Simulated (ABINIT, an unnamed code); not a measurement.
An input for ABINIT 10.8.3 (HgO (P3_121)):

```
acell 3*1.0 Angstrom
rprim 
  3.614986260917 0.000000000021 0.000000000000
  -1.807493130477 3.130669936275 0.000000000000
  0.000000000000 0.000000000000 8.835367634000
ntypat 2
znucl 80 8
natom 6
typat 1 1 1 2 2 2
xred 
  0.240272300000 0.240272300000 0.500000000000
  0.000000000000 0.759727700000 0.166666666667
  0.759727700000 -0.000000000000 0.833333333333
  0.540606440000 0.540606440000 0.000000000000
  0.000000000000 0.459393560000 0.666666666667
  0.459393560000 -0.000000000000 0.333333333333
pp_dirpath "pseudos"
pseudos "Hg.upf, O.upf"
ecut 36
ngkpt 3 3 2
nshiftk 1
shiftk 0 0 0
kptopt 1
chksymbreak 0
istwfk *1
occopt 1
irdwfk 1
optdriver 3
nband 160
ecuteps 5.2
inclvkb 2
awtr 1
symchi 1
indata_prefix "in"
outdata_prefix "out"
tmpdata_prefix "tmp"
```

```sh
OMP_NUM_THREADS=1 mpirun -n 8 abinit run.abi > log
```

Question: How long will it take on 8 MPI ranks of Arm Neoverse V2, shared host, and how much memory?

It took 62 s; on shared hardware allow 31 s to 2.1 min. Peak host memory was 3.2 GiB.

[Paths, hosts, dates, memory and timing lines, banners, echoed tables and standing remarks are left out of the program output.]

[Logs are printed without paths, hosts, clocks, repeated set-up lines and the standing remarks that a program may print on its own settings, such as how far it seeks lower states.]

[Runs of the session that timed out or met a known fault of the program may be left out.]

[Hosts, paths, dates, database ids (printed as entryN), source tags and the programs' standing remarks are cut or masked in the printed files.]

[G0W0 gaps are taken among the corrected bands and points alone; a level outside them can change the order at an edge.]

[Where the unnamed code stands beside ABINIT at settings called matched, ABINIT's density can come from a denser mesh and the files from another edition; pairs whose starting gaps differed by over 0.03 eV were left out, so agreement reads better than it is.]
